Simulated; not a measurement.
# The substitutional impurity Te_F in LiF (Fm-3m) at charge 0, part 2 of 2

Wanted: the geometry of Te_F at charge 0 in LiF (Fm-3m), and the states that it brings. We take a cell of 54 host atoms with 1 F taken out and 1 Te put in.

Plane-wave PAW DFT, PBEsol; relaxation and single points of a defect supercell.

So far: Set-up; Geometry, PBEsol.

### Step 3. Levels and charges at this geometry

Level of this step: plane-wave PAW DFT, PBEsol; single point of a neutral defect supercell on the structure relaxed with PBEsol; PAW set soft_1.

Defect states can disperse in a cell of this size, so the energy is taken again at a 2×2×2 shifted mesh, on the relaxed structure. This run also reports how far each state near the gap is spread, and the spin density at the nuclei.

The sampling is now a 2×2×2 shifted mesh.

The input, q0_M1.point/input.yaml:

```yaml
crystal:
  checkpoint: "../q0_M1.relax.run"
  host: checkpoint
basis:
  ecutwfc: 420
  xc_grid: 2
hamiltonian:
  xc: pbesol
  pseudopotentials: { kind: paw, paw: { folder: soft_1 }, xc_functional: pbe }
kpoints:
  mp_grid: { grid: [2, 2, 2], shift: [0.5, 0.5, 0.5] }
magnetization:
  spin_polarized: true
  initial_magnetization: 1
  spin_locking: { lock_magnetization: hard }
scf:
  occupations: { method: fermi_dirac, width: 0.01 }
  max_iter: 100
output:
  forces: true
  eigenvalues: true
  charged_corrections:
    epsilon: 2.09
    static_epsilon: 9.46
    defect_position: [0.5, 0.5, 0.5]
  eigenstates: { localisation: true }
  populations: true
  efg: {}
checkpoint:
  read: "../q0_M1.relax.run"
  write: "../q0_M1.point.run"
  compress: false
  write_wavefunctions: false
  write_every: 100000
```

Launch:

```console
> dft run input.yaml --threads 4 --pin off --max-ram 7536MiB --backend cpu --events-out ev --progress --plain --runs-dir out
```

Numbers of over 12 decimals in the logs are rounded to 6 here.

Output:

```text
[...]
crystal.checkpoint: the structure is that of <dir>, a `relax` run, at its step 16: its result, under pbesol at a charge of 0 e; 54 atoms read, 0 with a starting moment; crystal.structure_sha256 for this input is
Te: output.efg is read without spin–orbit coupling, which moves field gradients at and beside such atoms by some per cent and up to a factor of two; PAW files take it under magnetization.noncollinear and magnetization.spin_orbit
[...]
Crystal: 54 atoms, lattice volume = 434.138 Å³
Basis set: ecut = 420 eV, 8441 PW (Γ), exchange–correlation on 120×120×120 points (8 copies of the dense FFT grid, shifted against one another)
Bands: 194, of which v1, the nominal top of the filled ones, is band 140 counted from 1 (139 counted from 0)
Symmetry: 1 space group operations
[...]
k-points: 4 of 8 (time reversal used)
[...]
Stability of the state it starts from, as read at its close in the collinear treatment: not read negative (Ritz values of 1 − χ₀K, real part plus size of imaginary part, from 0.95 to 1.1, by its mixing steps under no symmetry); [...]
Starting moments: Σ|m| = 1 μB on 54 of 54 sites; this step starts from the density that it was given
[...]
iter 1 solved again at ethr=2.68e-6 eV; its pass at ethr=3.10e-3 eV (dr2=7.49e-3 eV) is discarded
[...]
SCF iter   8: F=-33269.591550 eV  HF=-33269.591550 eV  |F-HF|=1.63e-9  |Δ(HF+E_count)|=   5.02e-9  Δρ=6.31e-7 (↑5.65e-7 ↓6.31e-7)  dr2=3.20e-9  dr2_m=1.98e-10  M=1.000 μB ∫|m|=1.074 μB  ethr=9.56e-12  ⟨swp⟩=3.0  Hψ=3352  notcnv=0
SCF 1 converged in 8 iterations: F = -33269.591550 eV  dr2 = 3.20e-9
[...]
SCF converged after 8 iterations
[...]
Magnetization: 1.0000 μB (140.0000 up, 139.0000 down)
Absolute magnetization: 1.0639 μB (∫|ρ↑−ρ↓|, with the PAW one-centre terms)
[...]
Per-site moments (μB) at R_I (Å): [(8.748440102390856e-6, 0.791464), (0.000402325, 0.813115), (2.236602049689772e-6, 0.776481), [... 51 left out ...]
Free energy (F): -33269.591550 eV
[...]
Internal energy: -33269.591546 eV  (E = F + TS)
E sigma→0 (E₀):  -33269.591548 eV
Entropy (-TS):   -0.000004 eV (-0.000 meV/atom)
Fermi energy:    5.897686 (↑ 8.418683, ↓ 5.897686) eV
[...]
--- Forces (eV/Å), atoms counted from 1 ---
  atom   1  Li    -0.00047399     0.00097814     0.00017800
  atom   2  F      0.00313730     0.00379476    -0.00255634
  [... 9 atoms left out ...]
  atom  12  F      0.00833453    -0.01267021     0.01439939
  [... 11 atoms left out ...]
  atom  24  F     -0.00798068     0.00608559     0.00869476
  [... 3 atoms left out ...]
  atom  28  Te     0.00330847     0.02928898     0.01968273
  atom  29  Li     0.00614906     0.00821794     0.01152524
  atom  30  F     -0.02199001    -0.02072269     0.00200968
  [... 2 atoms left out ...]
  atom  33  Li     0.00384958    -0.02091844     0.00065790
  [... 1 atom left out ...]
  atom  35  Li     0.01182313    -0.01703436    -0.01159564
  [... 9 atoms left out ...]
  atom  45  Li    -0.01236149     0.01388456     0.00438418
  [... 1 atom left out ...]
  atom  47  Li    -0.00393261     0.01743969    -0.00962120
  [... 3 atoms left out ...]
  atom  51  Li    -0.01229892    -0.01972731    -0.01274828
  [... 3 atoms left out ...]
  max |Σ_I F_I| component: 1.58e-5 eV/Å
--- PAW observables at the nuclei: V_zz in 10²¹ V/m², potentials from the cell's mean, atoms counted from 1 ---
  [... 22 lines on atoms farther from the defect left out ...]
  atom  12  F  V_zz =    +1.122787   η = 0.9278   by run symmetry: allowed
            electrostatic potential = -735.627732 V   contact ρ = 3115.438361 e/Å³   contact ρ_s (e/Å³): all electrons +0.285948, valence +0.354350
  [... 22 lines on atoms farther from the defect left out ...]
  atom  24  F  V_zz =    +1.198020   η = 0.8331   by run symmetry: allowed
[...]
atom  28  Te V_zz =  +105.160888   η = 0.0089   by run symmetry: allowed
[...]
atom  29  Li V_zz =    -0.095571   η = 0.2025   by run symmetry: allowed
[...]
atom  30  F  V_zz =    -1.508277   η = 0.8396   by run symmetry: allowed
[...]
atom  33  Li V_zz =    +0.161079   η = 0.9317   by run symmetry: allowed
[...]
atom  35  Li V_zz =    -0.117245   η = 0.2508   by run symmetry: allowed
[...]
atom  45  Li V_zz =    -0.158849   η = 0.3839   by run symmetry: allowed
[...]
atom  47  Li V_zz =    -0.105924   η = 0.3300   by run symmetry: allowed
[...]
atom  51  Li V_zz =    -0.159113   η = 0.5885   by run symmetry: allowed
[...]
--- Band table (eV; the first three rows and the last of 8) ---
[...]
[... further k-points left out ...]
--- Löwdin populations: 54 sites ---
  site symbol       q [e]    m [muB]
     0     Li      2.2189     0.0001
     1      F      7.7189     0.0005
  [... 9 atoms left out ...]
    11      F      7.7068     0.0265
  [... 11 atoms left out ...]
    23      F      7.7108     0.0202
  [... 3 atoms left out ...]
    27     Te     16.5100     0.7925
    28     Li      2.2498     0.0085
    29      F      7.7136     0.0164
  [... 2 atoms left out ...]
    32     Li      2.2584     0.0010
  [... 1 atom left out ...]
    34     Li      2.2517     0.0064
  [... 9 atoms left out ...]
    44     Li      2.2562     0.0023
  [... 1 atom left out ...]
    46     Li      2.2517     0.0043
  [... 3 atoms left out ...]
    50     Li      2.2546     0.0039
  [... 3 atoms left out ...]
  spilling = 0.005923 (of n_electrons = 279.000000)
```

It took 65 s on 4 threads of Arm Neoverse V1, shared host; peak memory 2 GiB.

Under PBEsol at a 2×2×2 shifted mesh the largest force component on this structure is 0.06 eV/Å.

States next to the filling edge at the first k-point, on the run's own zero (eigenstates.tsv). The participation number counts the atoms that a state is spread over, of 54; bands count from 0.

```csv
spin,band,energy (eV),occupation,participation,largest share on,share
down,133,1.656,1.00,15.8,F32,0.11
down,134,1.667,1.00,15.9,F26,0.14
down,135,1.682,1.00,15.5,F32,0.12
down,136,1.699,1.00,11.7,F32,0.18
down,137,5.668,1.00,4.0,Te28,0.48
down,138,5.803,1.00,4.0,Te28,0.48
down,139,6.194,0.00,3.8,Te28,0.49
down,140,11.264,0.00,51.2,F18,0.03
down,141,12.090,0.00,41.5,Te28,0.04
down,142,12.240,0.00,47.5,F30,0.03
down,143,12.306,0.00,39.8,Li29,0.05
up,134,1.646,1.00,13.9,F26,0.18
up,135,1.657,1.00,13.2,F32,0.18
up,136,1.671,1.00,16.4,F10,0.12
up,137,5.284,1.00,3.9,Te28,0.49
up,138,5.446,1.00,4.0,Te28,0.48
up,139,5.580,1.00,4.0,Te28,0.48
up,140,11.257,0.00,51.4,F18,0.03
up,141,12.045,0.00,40.5,Te28,0.05
up,142,12.195,0.00,41.1,Li33,0.05
up,143,12.238,0.00,42.1,Te28,0.04
up,144,12.272,0.00,46.4,F34,0.04
```

Under PBEsol at the first k-point of a 2×2×2 shifted mesh, the highest filled state is spin down, spread over 4 of 54 atoms, and the lowest empty one, 0.39 eV above it, is spin down, spread over 4 of 54 atoms.

Löwdin populations of the atoms near the centre, and their excess over far atoms of the same element, which can also hold differences between inequivalent host sites (the log counts sites from 0):

```csv
atom,distance from the centre (Å),electrons,excess
Te28,0.20,16.510,-
Li47,2.25,2.252,0.032
Li35,2.32,2.252,0.032
Li29,2.32,2.250,0.030
Li45,2.39,2.256,0.036
Li51,2.40,2.255,0.035
Li33,2.48,2.258,0.039
F24,2.86,7.711,-0.008
```

The largest moments in the atoms' spheres: Te28 0.25, F32 0.04, F44 0.03, F26 0.03, F12 0.03, F24 0.02 μB.

Contact couplings A = (2/3) μ0 ge μB gN μN ρs / (2S h), for each element's most abundant magnetic isotope:

```csv
atom,isotope,distance from the centre (Å),contact spin density (e/Å³),A (MHz)
F32,19F,2.99,0.393,245.2
F44,19F,2.98,0.320,199.5
F26,19F,3.01,0.295,184.2
F12,19F,2.86,0.286,178.3
Te28,125Te,0.20,-0.772,162.8
F24,19F,2.86,0.204,127.4
F30,19F,2.87,0.172,107.3
Li29,7Li,2.32,0.0750,19.3
F34,19F,2.99,-0.0263,-16.4
Li35,7Li,2.32,0.0582,15.0
```

From the caveats of place-levels on the PBEsol run of this state at a 2×2×2 shifted mesh, each cut to its opening words:

- charge 0 (1 μB): its alignment with the host at atomic sites is doubtful: the cell is too small to show whether the defect's potential has decayed: take a larger one
- charge 0 (1 μB): the far atoms show a dipole or second moment of the defect's charge, for which the correction takes or leaves out 0.145 eV: further moments aren't read, and [...]

### Step 4. Summary of results

- charge: 0
- total moment: 1.00 μB, locked in the input
- energy gained in the first finished relaxation of this state as set up: 5.49 eV, from the randomly displaced start
- largest displacement from the ideal sites: 0.64 Å
- neighbours of Te28: Li 2.33, Li 2.34, Li 2.35, Li 2.40, Li 2.41, Li 2.43 Å
- move of Te28 off its site: 0.20 Å
- highest filled state at the first k-point: spin down, spread over 4 of 54 atoms
- lowest empty state at the first k-point: 0.39 eV above it, spin down, spread over 4 of 54 atoms
- largest contact hyperfine coupling: 245 MHz (19F, F32)

In words: At charge 0 the cell relaxes by 5.49 eV from its start (a figure that depends in part on that start) in its first finished relaxation; after the last one (PBEsol) atoms stand up to 0.64 Å from the ideal sites; at the first k-point the highest filled state is spread over 4 of 54 atoms and the lowest empty one lies 0.39 eV above it. place-levels (PBEsol) holds charge 0 at 1 μB, and puts (+1/0) at 3.53 eV and (0/−1) at 4.70 eV above the valence top, with a gap of 9.06 eV. The energy fell by 5.487 eV from the randomly displaced start; against the sites as typed, Li33 ends farthest off, by 0.64 Å, once the mean shift is taken out. Limits: the images are only 8.5 Å apart; PBEsol makes the gap too small and tends to spread out bound carriers; spin–orbit coupling, which can matter with heavy atoms, is left out.

[Logs are printed without paths, hosts, clocks, repeated set-up lines and the standing remarks that a program may print on its own settings, such as how far it seeks lower states.]

[Hosts, paths, dates, database ids (printed as entryN), source tags and the programs' standing remarks are cut or masked in the printed files.]

[A defect's name tells the site on which it was built; relaxed atoms can leave that site.]

[For some hosts the program warned that the k-mesh of the response run may be too coarse for force constants and the static dielectric constant; such warnings are not shown here.]
